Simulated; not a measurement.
**V_Cs in Cs2HfF6 (P-3m1), charge −1**

Aim: the structure, spin and electronic states of V_Cs in Cs2HfF6 (P-3m1) with charge −1. The model is a cell of 216 host atoms with 1 Cs taken out.

Main program and level: unnamed code; plane-wave PAW DFT, r2SCAN; relaxation and single points of a defect supercell at fixed charge in a uniform background.

**1. Starting point**

The cell holds 215 atoms: 47 Cs, 24 Hf and 144 F. Cell: a = 16.196 Å, b = 16.196 Å, c = 19.146 Å, α = 66.8°, β = 66.8°, γ = 86.1°. It derives from Cs2HfF6 (space group P-3m1). Nearest the centre at fractional (0.492, 0.659, 0.449): F186 at 3.11 Å, F172 at 3.11 Å, F188 at 3.11 Å, F68 at 3.22 Å, F87 at 3.22 Å, F196 at 3.22 Å, F89 at 3.22 Å, F85 at 3.22 Å. The cell carries charge −1.

The host's dielectric constants go in as inputs: (2.36, 2.36, 2.28) for the electrons alone, (9.23, 9.23, 9.70) with the ions, computed on the host (DFPT, PBEsol).

The cell's shortest repeat is 16.2 Å.

**2. The atoms on their starting sites, r2SCAN**

The cell holds 1 electron more than the neutral one, with a uniform background that keeps it neutral on the whole.

Input file qm1.ideal/input.yaml:

```yaml
crystal:
  lattice:
    - [-3.19098311, 5.52694487, 4.98440618]
    - [6.38196622, 0.0, 4.98440618]
    - [3.19098311, 5.52694487, 0.0]
  atoms:
    - { symbol: Cs, position: [0.015094, 0.681761, 0.651573] }
    - { symbol: Cs, position: [0.515094, 0.181761, 0.151573] }
    - { symbol: Cs, position: [0.484906, 0.818239, 0.848427] }
    - { symbol: Cs, position: [0.984906, 0.318239, 0.348427] }
    - { symbol: Hf, position: [0.0, 0.0, 0.0] }
    - { symbol: Hf, position: [0.5, 0.5, 0.5] }
    - { symbol: F, position: [0.040308, 0.737598, 0.111047] }
    - { symbol: F, position: [0.540308, 0.237598, 0.611047] }
    - { symbol: F, position: [0.313275, 0.46463, 0.384015] }
    - { symbol: F, position: [0.813275, 0.96463, 0.884015] }
    - { symbol: F, position: [0.313275, 0.46463, 0.83808] }
    - { symbol: F, position: [0.813275, 0.96463, 0.33808] }
    - { symbol: F, position: [0.459692, 0.762402, 0.388953] }
    - { symbol: F, position: [0.959692, 0.262402, 0.888953] }
    - { symbol: F, position: [0.186725, 0.03537, 0.115985] }
    - { symbol: F, position: [0.686725, 0.53537, 0.615985] }
    - { symbol: F, position: [0.186725, 0.03537, 0.66192] }
    - { symbol: F, position: [0.686725, 0.53537, 0.16192] }
  supercell: [2, 2, 3]
  defects: [{ vacancy: 75 }]
total_charge: -1
basis:
  ecutwfc: 500
  xc_grid: 2
hamiltonian:
  xc: r2scan
kpoints:
  mp_grid: { grid: [1, 1, 1] }
scf:
  occupations: { method: fermi_dirac, width: 0.01 }
  max_iter: 100
output:
  forces: true
  charged_corrections:
    epsilon: [2.36, 2.36, 2.28]
    static_epsilon: [9.23, 9.23, 9.7]
    defect_position: [0.492796, 0.659463, 0.449247]
  eigenvalues: true
checkpoint:
  write: "../qm1.ideal.run"
  compress: false
  write_wavefunctions: false
  write_every: 100000
```

On the command line:

```bash
$ dft run input.yaml --threads 32 --pin off --max-ram 84787MiB --backend cuda --events-out ev --progress --plain --runs-dir out --max-vram 78GiB
```

Numbers of over 12 decimals in the logs are rounded to 6 here.

Output:

```text
[... repeated set-up lines and file paths are left out, and long positions are rounded to six places ...]
Engine: dft, aarch64-unknown-linux-gnu
Pseudopotentials: kind: paw
Pseudopotential: Cs, paw, valence charge 9, recommended cutoff 500 eV (meta_gga), Cs.paw
Pseudopotential: Hf, paw, valence charge 26, recommended cutoff 500 eV (meta_gga), Hf.paw
Pseudopotential: F, paw, valence charge 7, recommended cutoff 500 eV (meta_gga), F.paw
Functional definition: r2SCAN
  parameter k0 = 0.174
  parameter k1 = 0.065
  parameter a1 = 4.9479
  exchange = r2scan_x(k0 = k0, k1 = k1, a1 = a1)
  correlation = r2scan_c
device memory: the entry about to start is reckoned to put 16.9 GiB on a device that reports 166.4 GiB free (of which the cap on the GPU budget leaves the run 78.0 GiB)
GPU FFT provider: cuFFT
GPU libraries: cuBLAS 13.8.1, cuFFT 12.4.0, cuSOLVER 12.3.2
GPU matrix products: emulated (plane waves: as basis.precision tells), large ones in fixed point in workspaces of 1.00 GiB
Crystal: 215 atoms, lattice volume = 4219.532 Å³
Basis set: ecut = 500 eV, 107169 PW (Γ), exchange–correlation on 240×240×288 points (8 copies of the dense FFT grid, shifted against one another)
Bands: 1243, of which v1, the nominal top of the filled ones, is band 1028 counted from 1 (1027 counted from 0)
Symmetry: 1 space group operations
Space group: P1 (ITA 1), of the structure as read, at distance tolerance 1.6e-4 Å
k-points: 1
Non-local potential: Cs, projectors of the file, l = 0: 3, l = 1: 2, l = 2: 2, l = 3: 2
Non-local potential: Hf, projectors of the file, l = 0: 3, l = 1: 2, l = 2: 2, l = 3: 3
Non-local potential: F, projectors of the file, l = 0: 2, l = 1: 2, l = 2: 1
PAW form: soft (Blöchl's): semilocal exchange-correlation on the pseudo side does not see the compensation charge
PAW frozen core: Cs, regenerated for the run's functional (the file was generated under x = pbe(κ = 0.804, μ = 0.219515), c = pbe(β = 0.066725))
PAW frozen core: Hf, regenerated for the run's functional (the file was generated under x = pbe(κ = 0.804, μ = 0.219515), c = pbe(β = 0.066725))
PAW frozen core: F, regenerated for the run's functional (the file was generated under x = pbe(κ = 0.804, μ = 0.219515), c = pbe(β = 0.066725))
PAW one-centre angular grid: Cs, 302 points (default); XC on 160 Gauss nodes
PAW one-centre angular grid: Hf, 974 points (default); XC on 160 Gauss nodes
PAW one-centre angular grid: F, 302 points (default); XC on 160 Gauss nodes
Initial density: superposition of atomic densities (neutral atoms scaled as one to the charged cell's electrons: chi_scale 0, normalization atom), corrected by the library's trained network
Initial wavefunctions: pseudopotential atomic-orbital guess
GPU buffer pool allocated for 2073600 grid points (all kernels)
GPU transforms: local potential and band sums: pruned to the plane-wave sphere, on 120×120×144
Functional: x = r2scan, c = r2scan; τ floored in thin density (d = 2e-4 eV/Å³)
SCF iter   1: F=—  HF=-761809.515122 eV  |Δ(HF+E_count)|=         —  Δρ=7.49e-3  dr2=2.66e0  dr2_τ=6.60e0  Hψ=4510
preconditioner: auto → Resta (q_TF=auto, 2.420 Å⁻¹)  ε∞=3.2  [insulator: Δε(μ)=7.687 eV  Ē_g=16.639 eV  σ=0.010 eV  W_gap=1.00  n_scr=1034 (ndim 8)  ℏωp=24.7 eV  f_vac=0.129  D(μ)=0.00/eV (n_scr^D=0)  ε∞_Penn≈3.2]
SCF iter   2: F=—  HF=-761812.028330 eV  |Δ(HF+E_count)|=    2.51e0  Δρ=3.52e-3  dr2=3.25e-1  dr2_τ=7.51e-2  Hψ=2474
SCF iter   3: F=—  HF=-761812.001510 eV  |Δ(HF+E_count)|=   2.68e-2  Δρ=1.52e-3  dr2=6.23e-2  dr2_τ=9.99e-3  Hψ=2040
automatic band count: iteration 3 solves 1192 bands in place of 1243: the levels show a gap, and the empty bands left out lie too high to hold charge; the band table lists the bands solved (type scf.n_extra_bands for more)
SCF iter   4: F=—  HF=-761811.981707 eV  |Δ(HF+E_count)|=   1.98e-2  Δρ=2.13e-4  dr2=2.05e-3  dr2_τ=5.65e-4  Hψ=2096
SCF iter   5: F=—  HF=-761811.980166 eV  |Δ(HF+E_count)|=   1.54e-3  Δρ=1.78e-4  dr2=1.02e-3  dr2_τ=1.32e-4  Hψ=2086
SCF iter   6: F=—  HF=-761811.980196 eV  |Δ(HF+E_count)|=   3.06e-5  Δρ=3.15e-5  dr2=5.16e-5  dr2_τ=5.17e-6  Hψ=1791
SCF iter   7: F=—  HF=-761811.989582 eV  |Δ(HF+E_count)|=   9.39e-3  Δρ=1.29e-5  dr2=7.74e-6  dr2_τ=4.55e-7  Hψ=2428
SCF iter   8: F=—  HF=-761811.989592 eV  |Δ(HF+E_count)|=   1.03e-5  Δρ=1.38e-5  dr2=5.22e-6  dr2_τ=5.55e-7  Hψ=2142
SCF iter   9: F=—  HF=-761811.989592 eV  |Δ(HF+E_count)|=   5.16e-7  Δρ=1.62e-6  dr2=2.60e-7  dr2_τ=1.79e-8  Hψ=2074
SCF iter  10: F=-761811.989593 eV  HF=-761811.989593 eV  |Δ(HF+E_count)|=   9.17e-7  Δρ=1.01e-6  dr2=6.76e-8  dr2_τ=6.10e-9  Hψ=5716
SCF 1 converged in 10 iterations: F = -761811.989593 eV  dr2 = 6.76e-8
  greatest PAW one-centre occupation: 0.999 electrons in one spin orbital (limit 2), on the Hf atom at site 41 (counted from 0), in its partial waves of l = 3
SCF converged after 10 iterations
Free energy (F): -761811.989593 eV
Harris-Foulkes:  -761811.989593 eV  (|F-HF|=1.94e-7)
Internal energy: -761811.989593 eV  (E = F + TS)
E sigma→0 (E₀):  -761811.989593 eV
Fermi energy:    6.232012 eV
--- Per-component energies (eV) ---
  E_band       = -15416.940194
  E_kinetic    = 46742.916620
  E_local      = -333624.454204  (includes V_loc(G=0)·N_el)
  E_nonlocal   = -18072.426779
  E_hartree    = 147349.175454
  E_xc         = -25906.271261
  E_vxc        = -30340.452829  (∫ρ·V_xc dr)
  E_paw        = -435442.548529  (= ΣΔE_a)
  E_vpaw       = 23264.627277  (= ΣTr[D̂ρ^β])
  E_aug_tail   = 0.152418  (compensation charges beyond the density's cutoff)
  E_vtau       = 1914.329826  (kinetic-family band-sum trace: ∫τ·v_τ [+ j·A + Jᵃ·Aᵃ] dr)
  E_ewald      = -142864.073780
  E_core_change = 5.540468  (= ΣΔE_core)
  E_smearing   = -0.000000  (= −TS)
  E_closure    = -0.000000  (closes the sum)
  E_deformation_potential = -13.478463  (in the stress; not in F)
  Σ components = -761811.989593   (vs F -761811.989593, Δ=0.00e0)
--- Forces (eV/Å), atoms counted from 1 ---
  atom   1  Cs     0.02978027     0.00082934    -0.00759943
  atom   2  Cs    -0.01017543     0.01693238    -0.00075074
  [... 4 atoms left out ...]
  [... 209 more lines of this table ...]
  max |Σ_I F_I| component: 8.40e-4 eV/Å
--- Charged-cell corrections in eV (Makov–Payne, q = -1.000 e, ε = [2.360, 2.360, 2.280] of the electrons, [9.230, 9.230, 9.700] with the ions) ---
  F (periodic)     = -761811.989593  (uncorrected; the corrections below are reported, never added to it)
  E_corr1          = +0.547586  (monopole, q²α_M/2ε̄L, of the cell on which ε is isotropic)
  F Makov-Payne    = n/a  (the rows are of the electrons' constant alone; dft place-levels tells what screens the charge)
  no potential alignment in this run, which stands beside a crystal: run the host's input off dft write-host-input, and read the two finished runs by dft place-levels (neither reads a slab, a wire or a sheet, whose cell leaves a vacuum)
--- Band table (eV) ---
  k-point 0: bands = ["-58.3512", "-58.3501", "-58.3477", "-58.3456", "-58.3419", "-58.3327", "-58.3147", "-58.3012", "-58.2941", [... rest cut ...]
```

It took 5.6 s on 1 × NVIDIA GB200 with 32 threads of Arm Neoverse V2, shared host; peak memory 2.1 GiB; 15 s of CPU time.

**3. Relaxation**

Each atom starts 0.05 Å or so off its site in a random direction.

qm1.relax/input.yaml, as its differences from qm1.ideal/input.yaml of step 2:

```diff
@@ -35,3 +35,3 @@
 scf:
-  occupations: { method: fermi_dirac, width: 0.01 }
+  occupations: { method: fixed }
   max_iter: 100
@@ -43,7 +43,10 @@
     defect_position: [0.492796, 0.659463, 0.449247]
-  eigenvalues: true
+relax:
+  f_tol: 0.02
+  max_steps: 60
+  random_displacement: { amplitude: 0.05, seed: 18 }
 checkpoint:
-  write: "../qm1.ideal.run"
+  write: "../qm1.relax.run"
   compress: false
-  write_wavefunctions: false
+  write_wavefunctions: true
   write_every: 100000
```

Output:

```text
[...]
GPU FFT provider: cuFFT
GPU libraries: cuBLAS 13.8.1, cuFFT 12.4.0, cuSOLVER 12.3.2
[...]
Crystal: 215 atoms, lattice volume = 4219.532 Å³
Basis set: ecut = 500 eV, 107169 PW (Γ), exchange–correlation on 240×240×288 points (8 copies of the dense FFT grid, shifted against one another)
Bands: 1243, of which v1, the nominal top of the filled ones, is band 1028 counted from 1 (1027 counted from 0)
Symmetry: 1 space group operations
k-points: 1
[...]
GPU buffer pool allocated for 2073600 grid points (all kernels)
[...]
SCF iter   1: F=—  HF=-761807.454095 eV  |Δ(HF+E_count)|=         —  Δρ=7.40e-3  dr2=2.59e0  dr2_τ=6.62e0  Hψ=3690
[...]
SCF iter   8: F=-761809.924797 eV  HF=-761809.924798 eV  |Δ(HF+E_count)|=   4.86e-6  Δρ=1.21e-5  dr2=4.56e-6  dr2_τ=4.17e-7  Hψ=4043
SCF 1 converged in 8 iterations: F = -761809.924797 eV  dr2 = 4.56e-6
[...]
relax step   1: F+E_penalty+E_count = -761809.92479727 eV  Δ(F+E_penalty+E_count) = +0.000e0 eV  max|allowed force component| = 2.566e0 eV/Å  Δτ_max = 0.0000 Å  (8 SCF iters, dr2 threshold 1.00e-5 eV, accepted)
[...]
relax step   2: F+E_penalty+E_count = -761812.20094568 eV  Δ(F+E_penalty+E_count) = -2.276e0 eV  max|allowed force component| = 7.605e-1 eV/Å  Δτ_max = 0.1950 Å  (7 SCF iters, dr2 threshold 1.00e-4 eV, accepted)
relax step   3: F+E_penalty+E_count = -761812.49615194 eV  Δ(F+E_penalty+E_count) = -2.952e-1 eV  max|allowed force component| = 1.989e-1 eV/Å  Δτ_max = 0.1677 Å  (8 SCF iters, dr2 threshold 3.61e-5 eV, accepted)
relax step   4: F+E_penalty+E_count = -761812.56792395 eV  Δ(F+E_penalty+E_count) = -7.177e-2 eV  max|allowed force component| = 1.057e-1 eV/Å  Δτ_max = 0.0949 Å  (8 SCF iters, dr2 threshold 2.71e-6 eV, accepted)
relax step   5: F+E_penalty+E_count = -761812.57594675 eV  Δ(F+E_penalty+E_count) = -8.023e-3 eV  max|allowed force component| = 1.157e-2 eV/Å  Δτ_max = 0.0343 Å  (8 SCF iters, dr2 threshold 7.65e-7 eV, accepted)
[...]
relax step   6: F+E_penalty+E_count = -761812.57594670 eV  Δ(F+E_penalty+E_count) = +4.598e-8 eV  max|allowed force component| = 1.157e-2 eV/Å  Δτ_max = 0.0000 Å  (2 SCF iters, accepted)
NSCF: frozen V_eff on 1 k-points
the band table was solved once a step of the walk had ended and its energy, with any forces and stress, was formed, with the checks that follow a solve (5129 applications of the Hamiltonian). They found nothing against the state; [...]
[...]
SCF iter   2: F=-761812.575947 eV  HF=-761812.575947 eV  |Δ(HF+E_count)|=   1.72e-8  Δρ=3.47e-7  dr2=7.10e-9  dr2_τ=2.18e-10  Hψ=2315
SCF 7 converged in 2 iterations: F = -761812.575947 eV  dr2 = 7.10e-9
[...]
SCF converged after 2 iterations
Free energy (F): -761812.575947 eV
[...]
Internal energy: -761812.575947 eV  (E = F + TS)
E sigma→0 (E₀):  -761812.575947 eV
Fermi energy:    1.899384 eV
[...]
--- Forces (eV/Å), atoms counted from 1 ---
  atom   1  Cs    -0.00048578     0.00074971     0.00115150
  atom   2  Cs     0.00160391    -0.00063395     0.00103669
  [... 4 atoms left out ...]
  [... 209 more lines of this table ...]
  max |Σ_I F_I| component: 5.03e-3 eV/Å
[...]
F Makov-Payne    = -761812.439813  (F + E_corr1; no measured alignment; for a localised charge, not one spread in a band: unchecked)
[...]
--- Band table (eV) ---
[...]
--- Relaxed structure (6 steps of the walk, 6 accepted, 0 SCFs on fresh bases) ---
  F+E_penalty+E_count = -761812.57594670 eV   max|allowed force component| = 1.157e-2 eV/Å
  atoms:
    - { symbol: Cs, position: [0.007006, 0.341867, 0.217086] }
    - { symbol: Cs, position: [0.258345, 0.090496, 0.050440] }
    [... 4 atoms left out ...]
  [... 209 more lines of this table ...]
```

The job ended after 24 s (1 × NVIDIA GB200 with 32 threads; peak memory 5.9 GiB; 71 s of CPU time).

Relaxation path:

| step | energy less that of the first step (eV) | largest force component (eV/Å) |
| --- | --- | --- |
| 1 | 0.0000 | 2.5660 |
| 2 | -2.2761 | 0.7605 |
| 3 | -2.5714 | 0.1989 |
| 4 | -2.6431 | 0.1057 |
| 5 | -2.6511 | 0.0116 |
| 6 | -2.6511 | 0.0116 |

The atoms that moved most (Å, from the sites as typed, ahead of the random displacement, the mean shift of all atoms taken out):

| atom | dx | dy | dz | length |
| --- | --- | --- | --- | --- |
| Cs162 | -0.001 | 0.208 | -0.119 | 0.239 |
| Cs181 | 0.178 | -0.099 | -0.123 | 0.238 |
| Cs180 | -0.179 | -0.102 | -0.116 | 0.236 |
| F28 | -0.004 | 0.102 | -0.109 | 0.150 |
| F79 | 0.085 | -0.048 | -0.101 | 0.140 |
| F196 | -0.058 | 0.112 | -0.059 | 0.139 |
| F30 | -0.079 | -0.048 | -0.104 | 0.139 |
| F89 | 0.067 | -0.099 | -0.050 | 0.129 |

The largest force component ends at 0.0116 eV/Å, within the tolerance of 0.02 eV/Å. The energy fell by 2.65 eV, counted from the randomly displaced start.

The atoms nearest to the centre after the run:

| atom | distance (Å) |
| --- | --- |
| F188 | 3.197 |
| F186 | 3.201 |
| F172 | 3.203 |
| F87 | 3.338 |
| F85 | 3.338 |
| F68 | 3.345 |
| F89 | 3.346 |
| F194 | 3.348 |
| F196 | 3.353 |

**4. Single point on the relaxed structure**

The energy is taken again at one point at (¼, ¼, ¼), on the same structure. This run also reports how far each state near the gap is spread.

The sampling is now one point at (¼, ¼, ¼).

Input file qm1.quarter/input.yaml:

```yaml
crystal:
  checkpoint: "../qm1.relax.run"
  host: checkpoint
total_charge: -1
basis:
  ecutwfc: 500
  xc_grid: 2
hamiltonian:
  xc: r2scan
kpoints:
  mp_grid: { grid: [1, 1, 1], shift: [0.25, 0.25, 0.25] }
scf:
  occupations: { method: fermi_dirac, width: 0.01 }
  max_iter: 100
output:
  forces: true
  charged_corrections:
    epsilon: [2.36, 2.36, 2.28]
    static_epsilon: [9.23, 9.23, 9.7]
    defect_position: [0.492796, 0.659463, 0.449247]
  eigenvalues: true
  eigenstates: { localisation: true }
checkpoint:
  read: "../qm1.relax.run"
  write: "../qm1.quarter.run"
  compress: false
  write_wavefunctions: false
  write_every: 100000
```

Output:

```text
[...]
crystal.checkpoint: the structure is that of <dir>, a `relax` run, at its step 6: its result, under r2scan at a charge of -1 e; 215 atoms read, 0 with a starting moment; crystal.structure_sha256 for this input is
[...]
GPU FFT provider: cuFFT
GPU libraries: cuBLAS 13.8.1, cuFFT 12.4.0, cuSOLVER 12.3.2
[...]
Crystal: 215 atoms, lattice volume = 4219.532 Å³
Basis set: ecut = 500 eV, 107169 PW (Γ), exchange–correlation on 240×240×288 points (8 copies of the dense FFT grid, shifted against one another)
Bands: 1243, of which v1, the nominal top of the filled ones, is band 1028 counted from 1 (1027 counted from 0)
Symmetry: 1 space group operations
[...]
k-points: 1
[...]
GPU buffer pool allocated for 2073600 grid points (all kernels)
[...]
SCF iter   1: F=—  HF=-761812.573160 eV  |Δ(HF+E_count)|=         —  Δρ=4.17e-6  dr2=1.20e-7  dr2_τ=3.51e-7  Hψ=8484
eigensolver tolerance schedule: the retry pair's looser diagonalisation over-reported the residual by 36018.02 of it (diagonalisation noise at an unbounded share of the residual, at the tolerance the schedule requests for it); [...]
[...]
SCF iter   2: F=—  HF=-761812.577056 eV  |Δ(HF+E_count)|=   3.90e-3  Δρ=2.17e-6  dr2=4.00e-8  dr2_τ=4.81e-8  Hψ=7107
SCF iter   3: F=-761812.577056 eV  HF=-761812.577056 eV  |Δ(HF+E_count)|=   1.33e-7  Δρ=7.52e-7  dr2=1.24e-8  dr2_τ=6.47e-9  Hψ=3518
SCF 1 converged in 3 iterations: F = -761812.577056 eV  dr2 = 1.24e-8
[...]
SCF converged after 3 iterations
Free energy (F): -761812.577056 eV
[...]
Internal energy: -761812.577056 eV  (E = F + TS)
E sigma→0 (E₀):  -761812.577056 eV
Fermi energy:    6.011036 eV
[...]
--- Forces (eV/Å), atoms counted from 1 ---
  atom   1  Cs    -0.00047608     0.00076361     0.00112845
  atom   2  Cs     0.00160906    -0.00062794     0.00101330
  [... 4 atoms left out ...]
  [... 209 more lines of this table ...]
  max |Σ_I F_I| component: 5.02e-3 eV/Å
[...]
--- Band table (eV) ---
[...]
```

Wall time 14 s (1 × NVIDIA GB200 with 32 threads); peak memory 4.6 GiB.

Under r2SCAN at one point at (¼, ¼, ¼) the largest force component on this structure is 0.01 eV/Å.

From eigenstates.tsv, first k-point; energies on the run's zero. The participation number counts the atoms that a state is spread over, of 215; bands count from 0.

| spin | band | energy (eV) | occupation | participation | largest share on | share |
| --- | --- | --- | --- | --- | --- | --- |
| both | 1022 | 1.862 | 2.00 | 17.4 | F84 | 0.11 |
| both | 1023 | 1.880 | 2.00 | 5.2 | F82 | 0.27 |
| both | 1024 | 1.883 | 2.00 | 5.6 | F48 | 0.25 |
| both | 1025 | 1.887 | 2.00 | 5.7 | F10 | 0.25 |
| both | 1026 | 1.896 | 2.00 | 16.6 | F212 | 0.09 |
| both | 1027 | 1.900 | 2.00 | 14.2 | F178 | 0.14 |
| both | 1028 | 10.114 | 0.00 | 119.2 | Hf5 | 0.02 |
| both | 1029 | 10.252 | 0.00 | 54.7 | Hf5 | 0.04 |
| both | 1030 | 10.262 | 0.00 | 47.5 | Hf59 | 0.05 |
| both | 1031 | 10.277 | 0.00 | 25.4 | Hf5 | 0.10 |
| both | 1032 | 10.283 | 0.00 | 25.6 | Hf59 | 0.12 |

Under r2SCAN at one point at (¼, ¼, ¼), the highest filled state is spread over 14 of 215 atoms, and the lowest empty one, 8.21 eV above it, is spread over 119 of 215 atoms.

From the caveats of place-levels on the r2SCAN run of this state at one point at (¼, ¼, ¼), each cut to its opening words:

- charge −1: how wide its charge is, is not read beside other atoms or cores, and a band state would take no correction

**5. What came out**

```
charge                                                                 : −1
total moment                                                           : none, the run has no spin polarisation
energy gained in the first finished relaxation of this state as set up : 2.65 eV, from the randomly displaced start
largest displacement from the ideal sites                              : 0.24 Å
atoms nearest to the centre                                            : F 3.20, F 3.20, F 3.20, F 3.34, F 3.34, F 3.35, F 3.35, F 3.35, F 3.35 Å
correction by place-levels, image charge and alignment (r2SCAN)        : 0.25 eV
highest filled state at the first k-point                              : spread over 14 of 215 atoms
lowest empty state at the first k-point                                : 8.21 eV above it, spread over 119 of 215 atoms
```

What this shows: At charge −1 the cell relaxes by 2.65 eV from its start (a figure that depends in part on that start) in its first finished relaxation; after the last one (r2SCAN) atoms stand up to 0.24 Å from the ideal sites; at the first k-point the highest filled state is spread over 14 of 215 atoms and the lowest empty one lies 8.21 eV above it. place-levels (r2SCAN) holds charge −1 at 0 μB, and puts (0/−1) at 0.18 eV above the valence top, with a gap of 8.27 eV. Counted from the ideal sites, the relaxation gains 0.59 eV. Under r2SCAN, the energy fell by 2.651 eV from the randomly displaced start; against the sites as typed, Cs162 ends farthest off, by 0.24 Å, once the mean shift is taken out. Keep in mind: one k-point off the zone centre stands for the whole zone; r2SCAN makes the gap too small and tends to spread out bound carriers; spin–orbit coupling, which can matter with heavy atoms, is left out.

[Logs are printed without paths, hosts, clocks, repeated set-up lines and the standing remarks that a program may print on its own settings, such as how far it seeks lower states.]

[Hosts, paths, dates, database ids (printed as entryN), source tags and the programs' standing remarks are cut or masked in the printed files.]

[A defect's name tells the site on which it was built; relaxed atoms can leave that site.]

[For some hosts the program warned that the k-mesh of the response run may be too coarse for force constants and the static dielectric constant; such warnings are not shown here.]
